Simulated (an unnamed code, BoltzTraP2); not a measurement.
# WS2 (Tungstenite): deformation potentials from strained cells

Wanted: volume and shear deformation potentials of WS2 (Tungstenite), with elastic constants from the same runs. The cell was relaxed beforehand at this level; its volume lies 4.8 % under that of the starting entry.

Calculated with the unnamed code; DFT PBEsol+D4, scalar-relativistic, plane waves, PAW.

Most raw output is cut from this account.

## 1. The structure

It takes space group R3m (No. 160, trigonal). The conventional cell has a = 3.131 Å, b = 3.131 Å, c = 17.903 Å, α = 90.00°, β = 90.00°, γ = 120.00°. W has 6 S at 2.39 Å nearest. S has 3 W at 2.39 Å nearest. Nearest to S lie 3 W at 2.39 Å. Farther neighbours and most contacts between anions are not listed.

## 2. Tighter thresholds

The runs that follow take small differences, which need a base closer to rest than an ordinary relaxation gives.

Input file input.yaml:

```yaml
crystal:
  lattice:
    - [1.5654989469, 0.9038412384, 5.967671263]
    - [-1.5654989469, 0.9038412384, 5.967671263]
    - [0.0, -1.8076824768, 5.967671263]
  atoms:
    - { symbol: W, position: [0.9993485747, -0.0006514253, -0.0006514253] }
    - { symbol: S, position: [0.7535829541, 0.7535829541, 0.7535829541] }
    - { symbol: S, position: [0.5783684712, 0.5783684712, 0.5783684712] }
kpoints:
  mp_grid: { grid: [12, 12, 12] }
hamiltonian:
  xc: pbesol
  dispersion: d4
scf:
  occupations: { method: fixed }
output:
  forces: true
  stress: true
  eigenvalues: true
relax:
  adjacent_minimum: "off"
  f_tol: 0.001
  max_steps: 60
  cell: { stress_tol: 0.01 }
```

Started as:

```console
> dft run input.yaml --threads 2 --pin off --max-ram 5120MiB --backend cpu --events-out ev --progress --plain --runs-dir out
```

Elapsed: 7.4 s, on 2 threads of AMD EPYC 9R45, shared host; peak memory 0.55 GiB; 15 s of CPU time.

Little changed from the start: no atom moved by 0.005 Å and no cell edge by 0.1 %.

Numbers from this step:

```yaml
free_energy: -12029.8608 eV
pressure: 8.24e-4 GPa
energy_per_atom: -4009.9536 eV
volume_per_atom: 16.88 Å³
vbm_k: -0.5, -0.5, -0.5
cbm_k: 0, 0.1667, -0.1667
gap_on_the_ground_state_mesh: 0.8114 eV
direct_gap_on_the_ground_state_mesh: 1.990 eV
```

## 3. Effective masses

Central differences along 13 directions give the curvature at each extremum. Two step lengths are used, which the caption names.

Input file input.yaml:

```yaml
crystal:
  lattice:
    - [1.5654994936, 0.903841554, 5.9664065407]
    - [-1.5654994936, 0.903841554, 5.9664065407]
    - [0.0, -1.8076831081, 5.9664065407]
  atoms:
    - { symbol: W, position: [0.9993487175, -0.0006512825, -0.0006512825] }
    - { symbol: S, position: [0.7535998049, 0.7535998049, 0.7535998049] }
    - { symbol: S, position: [0.5783514776, 0.5783514776, 0.5783514776] }
kpoints:
  mp_grid: { grid: [12, 12, 12] }
hamiltonian:
  xc: pbesol
  dispersion: d4
scf:
  occupations: { method: gaussian, width: 0.01 }
  n_extra_bands: 9
output:
  eigenvalues: true
  eigenstates:
    kpoints:
      - [0.0, 0.180780121, -0.180780121]
      - [0.001993256, 0.178786865, -0.180780121]
      - [0.001150807, 0.181930928, -0.183081734]
      - [0.007596665, 0.188376785, -0.173183456]
      - [0.002223188, 0.180184419, -0.182407607]
      - [0.000595701, 0.178556933, -0.179152634]
      - [0.006781098, 0.184742329, -0.175408468]
      - [-0.003962208, 0.173999023, -0.186151774]
      [... 151 more points cut here ...]
checkpoint:
  read: start.run
  write: ck
  compress: false
  write_wavefunctions: false
  write_every: 100000
```

Run time: 4.2 s. Hardware: 2 threads; peak memory 0.55 GiB.

This step gave:

* gap: 0.7902 eV
* least direct gap at the extrema: 2.218 eV

Principal masses from central differences at 0.008 and 0.03 1/Å; none where several bands meet, where no mass tensor could be fitted or where the gap at the point is too small for a parabola; further search points (duplicates, points on the flank of a listed extremum, points without a mass tensor) are left out. Band extrema:

```
      band           point    k1      k2       k3  valleys in the zone  degeneracy  E - E_VBM (eV)  direct gap there (eV)  m1 (m_e)  m2 (m_e)  m3 (m_e)  DOS mass of one valley (m_e)  conductivity mass (m_e)  non-parabolicity (1/eV)
conduction  (0,0.18,-0.18)     0  0.1808  -0.1808                    6           1          0.7902                  2.444     0.393     0.554     0.559                         0.496                    0.489                        -
   valence               T  -0.5    -0.5     -0.5                    1           1               0                  2.218     0.521     0.521     0.835                          0.61                    0.596                        -
```

The refined gap is 0.790 eV, 21 meV under the value on the ground-state mesh, which misses an extremum. Spin–orbit coupling is left out, and with these heavy atoms it can move the edges and change the masses.

## 4. Strained cell: uniform, +0.5 %

Uniform scaling of the cell gives the volume potentials and the stiffness against it.

The cell differs from the one that the last finished run ended in (a 6.234 → 6.265 Å, b 6.234 → 6.265 Å, c 6.234 → 6.265 Å).

Input file input.yaml:

```yaml
crystal:
  lattice:
    - [1.573326991, 0.9083607618, 5.9962385734]
    - [-1.573326991, 0.9083607618, 5.9962385734]
    - [0.0, -1.8167215236, 5.9962385734]
  atoms:
    - { symbol: W, position: [0.9993487175, -0.0006512825, -0.0006512825] }
    - { symbol: S, position: [0.7535998049, 0.7535998049, 0.7535998049] }
    - { symbol: S, position: [0.5783514776, 0.5783514776, 0.5783514776] }
kpoints:
  mp_grid: { grid: [9, 9, 9] }
hamiltonian:
  xc: pbesol
  dispersion: d4
scf:
  occupations: { method: gaussian, width: 0.01 }
  n_extra_bands: 6
output:
  forces: true
  stress: true
  eigenvalues: true
  eigenstates:
    kpoints:
      - [0.0, -0.180780121, 0.180780121]
      - [-0.180780121, 0.0, 0.180780121]
      - [-0.180780121, 0.180780121, 0.0]
      - [-0.166753433, 0.5, 0.166753433]
      - [-0.166753433, 0.166753433, 0.5]
      - [0.5, -0.166753433, 0.166753433]
      - [0.5, 0.5, 0.5]
  write_potential: true
  volumetric_format: npy
relax:
  adjacent_minimum: "off"
  f_tol: 0.002
  max_steps: 30
```

Wall time 5.2 s (2 threads); peak memory 0.48 GiB.

Step by step:

```
step  energy less that of the first step (eV)  largest force component (eV/Å)
   1                                   0.0000                          0.2626
   2                                  -0.0023                          0.1515
   3                                  -0.0033                          0.0010
   4                                  -0.0033                          0.0010
```

Forces are held to the 6 operations that the run works with; a distortion that breaks them can't arise in this run.

The atoms that moved most (Å):

```
atom     dx     dy      dz  length
  S3  0.000  0.000   0.013   0.013
  S2  0.000  0.000  -0.013   0.013
```

The relaxed structure:

```xyz
3
Lattice="1.5733 0.9084 5.9962 -1.5733 0.9084 5.9962 0.0000 -1.8167 5.9962" Properties=species:S:1:pos:R:3 pbc="T T T"
W     1.5733    0.9084    5.9845
S     0.0000    0.0000   13.5437
S     0.0000    0.0000   10.4165
```

From the run's Fermi level; bands 1 to 13 are filled. Levels at the listed points:

```
     k1       k2      k3  band 11 (eV)  band 12 (eV)  band 13 (eV)  band 14 (eV)  band 15 (eV)  band 16 (eV)
      0  -0.1808  0.1808        -3.653        -2.461        -2.129         0.354         1.688         2.128
-0.1808        0  0.1808        -3.653        -2.461        -2.129         0.354         1.688         2.128
-0.1808   0.1808       0        -3.653        -2.461        -2.129         0.354         1.688         2.128
-0.1668      0.5  0.1668        -4.625        -3.661        -1.272        0.6472         1.855         2.935
-0.1668   0.1668     0.5        -4.625        -3.661        -1.272        0.6472         1.855         2.935
    0.5  -0.1668  0.1668        -4.625        -3.661        -1.272        0.6472         1.855         2.935
    0.5      0.5     0.5        -2.847        -2.847       -0.4704         1.721         1.721         1.809
```

The pressure is -1.25 GPa.

## 5. Strained cell: uniform, -0.5 %

The opposite sign, so that central differences cancel the even orders.

The cell differs from the one that the last finished run ended in (a 6.265 → 6.203 Å, b 6.265 → 6.203 Å, c 6.265 → 6.203 Å).

Changes to input.yaml since step 4:

```diff
@@ -2,5 +2,5 @@
   lattice:
-    - [1.573326991, 0.9083607618, 5.9962385734]
-    - [-1.573326991, 0.9083607618, 5.9962385734]
-    - [0.0, -1.8167215236, 5.9962385734]
+    - [1.5576719961, 0.8993223463, 5.936574508]
+    - [-1.5576719961, 0.8993223463, 5.936574508]
+    - [0.0, -1.7986446925, 5.936574508]
   atoms:
```

Run time: 5 s. Hardware: 2 threads; peak memory 0.47 GiB.

Relaxation path:

```
step  energy less that of the first step (eV)  largest force component (eV/Å)
   1                                   0.0000                          0.2758
   2                                  -0.0027                          0.1325
   3                                  -0.0035                          0.0008
   4                                  -0.0035                          0.0008
```

The run keeps the 6 symmetry operations that it works with, so distortions that break them were not tested.

The atoms that moved most (Å):

```
atom     dx     dy      dz  length
  S3  0.000  0.000  -0.013   0.013
  S2  0.000  0.000   0.013   0.013
```

Final coordinates:

```
W S
1.0
     1.55767    0.89932    5.93657
    -1.55767    0.89932    5.93657
     0.00000   -1.79864    5.93657
W S
1 2
Direct
  0.99935 0.99935 0.99935
  0.75430 0.75430 0.75430
  0.57764 0.57764 0.57764
```

From the run's Fermi level; bands 1 to 13 are filled. Levels at the listed points:

```
     k1       k2      k3  band 11 (eV)  band 12 (eV)  band 13 (eV)  band 14 (eV)  band 15 (eV)  band 16 (eV)
      0  -0.1808  0.1808        -3.606        -2.458        -2.091        0.3113         1.815         2.201
-0.1808        0  0.1808        -3.606        -2.458        -2.091        0.3113         1.815         2.201
-0.1808   0.1808       0        -3.606        -2.458        -2.091        0.3113         1.815         2.201
-0.1668      0.5  0.1668        -4.665        -3.696         -1.23        0.8336         1.799         3.017
-0.1668   0.1668     0.5        -4.665        -3.696         -1.23        0.8336         1.799         3.017
    0.5  -0.1668  0.1668        -4.665        -3.696         -1.23        0.8336         1.799         3.017
    0.5      0.5     0.5        -2.729        -2.729       -0.4426         1.797         1.797         1.914
```

The pressure is 1.35 GPa.

From the first step to the last the energy fell by 0.003 eV, and the largest move was 0.013 Å (S3 and 1 other atom alike).

## 6. Strained cell: along x, +0.5 %

A stretch along x gives the potentials and stresses for that axis.

Changes to input.yaml since step 5:

```diff
@@ -2,5 +2,5 @@
   lattice:
-    - [1.5576719961, 0.8993223463, 5.936574508]
-    - [-1.5576719961, 0.8993223463, 5.936574508]
-    - [0.0, -1.7986446925, 5.936574508]
+    - [1.573326991, 0.903841554, 5.9664065407]
+    - [-1.573326991, 0.903841554, 5.9664065407]
+    - [0.0, -1.8076831081, 5.9664065407]
   atoms:
```

Elapsed: 8.8 s, on 2 threads; peak memory 0.59 GiB.

Hardly anything moved in the relaxation; the energy changed by under 0.2 meV an atom.

From the run's Fermi level; bands 1 to 13 are filled. Levels at the listed points:

```
     k1       k2      k3  band 11 (eV)  band 12 (eV)  band 13 (eV)  band 14 (eV)  band 15 (eV)  band 16 (eV)
      0  -0.1808  0.1808        -3.641        -2.461        -2.132        0.3369         1.725         2.136
-0.1808        0  0.1808        -3.641        -2.461        -2.132        0.3369         1.725         2.136
-0.1808   0.1808       0        -3.659        -2.469        -2.109        0.3409         1.698         2.161
-0.1668      0.5  0.1668        -4.643         -3.67        -1.264         0.687         1.833          2.95
-0.1668   0.1668     0.5        -4.641         -3.68        -1.268        0.6872         1.837         2.963
    0.5  -0.1668  0.1668        -4.643         -3.67        -1.264         0.687         1.833          2.95
    0.5      0.5     0.5        -2.843        -2.805       -0.4561          1.71         1.756          1.81
```

## 7. Strained cell: along x, -0.5 %

Changes to input.yaml since step 6:

```diff
@@ -2,4 +2,4 @@
   lattice:
-    - [1.573326991, 0.903841554, 5.9664065407]
-    - [-1.573326991, 0.903841554, 5.9664065407]
+    - [1.5576719961, 0.903841554, 5.9664065407]
+    - [-1.5576719961, 0.903841554, 5.9664065407]
     - [0.0, -1.8076831081, 5.9664065407]
```

Elapsed: 8.7 s, on 2 threads; peak memory 0.57 GiB; 17 s of CPU time.

Hardly anything moved in the relaxation; the energy changed by under 0.2 meV an atom.

From the run's Fermi level; bands 1 to 13 are filled. Levels at the listed points:

```
     k1       k2      k3  band 11 (eV)  band 12 (eV)  band 13 (eV)  band 14 (eV)  band 15 (eV)  band 16 (eV)
      0  -0.1808  0.1808        -3.613        -2.454        -2.085        0.3329         1.781         2.198
-0.1808        0  0.1808        -3.613        -2.454        -2.085        0.3329         1.781         2.198
-0.1808   0.1808       0        -3.594        -2.446        -2.108        0.3287         1.808         2.174
-0.1668      0.5  0.1668        -4.644        -3.685        -1.232         0.797         1.826         3.007
-0.1668   0.1668     0.5        -4.646        -3.675        -1.228         0.797         1.822         2.993
    0.5  -0.1668  0.1668        -4.644        -3.685        -1.232         0.797         1.826         3.007
    0.5      0.5     0.5        -2.768        -2.728       -0.4552         1.768         1.817         1.876
```

## 8. Strained cell: along z, +0.5 %

A stretch along z gives the potentials and stresses for that axis.

Changes to input.yaml since step 7:

```diff
@@ -2,5 +2,5 @@
   lattice:
-    - [1.5576719961, 0.903841554, 5.9664065407]
-    - [-1.5576719961, 0.903841554, 5.9664065407]
-    - [0.0, -1.8076831081, 5.9664065407]
+    - [1.5654994936, 0.903841554, 5.9962385734]
+    - [-1.5654994936, 0.903841554, 5.9962385734]
+    - [0.0, -1.8076831081, 5.9962385734]
   atoms:
```

Elapsed: 5.2 s, on 2 threads; peak memory 0.47 GiB.

From the run's Fermi level; bands 1 to 13 are filled. Levels at the listed points:

```
     k1       k2      k3  band 11 (eV)  band 12 (eV)  band 13 (eV)  band 14 (eV)  band 15 (eV)  band 16 (eV)
      0  -0.1808  0.1808        -3.612        -2.449        -2.098        0.3482         1.762         2.175
-0.1808        0  0.1808        -3.612        -2.449        -2.098        0.3482         1.762         2.175
-0.1808   0.1808       0        -3.612        -2.449        -2.098        0.3482         1.762         2.175
-0.1668      0.5  0.1668        -4.627         -3.67        -1.236        0.7565         1.846         2.984
-0.1668   0.1668     0.5        -4.627         -3.67        -1.236        0.7565         1.846         2.984
    0.5  -0.1668  0.1668        -4.627         -3.67        -1.236        0.7565         1.846         2.984
    0.5      0.5     0.5        -2.771        -2.771       -0.4697         1.782         1.782         1.872
```

The relaxation ends 0.4 meV an atom lower, with a largest force component of 3.9e-4 eV/Å.

## 9. Strained cell: along z, -0.5 %

Changes to input.yaml since step 8:

```diff
@@ -2,5 +2,5 @@
   lattice:
-    - [1.5654994936, 0.903841554, 5.9962385734]
-    - [-1.5654994936, 0.903841554, 5.9962385734]
-    - [0.0, -1.8076831081, 5.9962385734]
+    - [1.5654994936, 0.903841554, 5.936574508]
+    - [-1.5654994936, 0.903841554, 5.936574508]
+    - [0.0, -1.8076831081, 5.936574508]
   atoms:
```

It took 5 s on 2 threads; peak memory 0.47 GiB.

(Part 1 of 2 ends here.)

[Launcher and loader lines and one remark on files are left out of these logs.]

[Logs are printed without paths, hosts, clocks, repeated set-up lines and the standing remarks that a program may print on its own settings, such as how far it seeks lower states.]

[Hosts, paths, dates, database ids (printed as entryN), source tags and the programs' standing remarks are cut or masked in the printed files.]
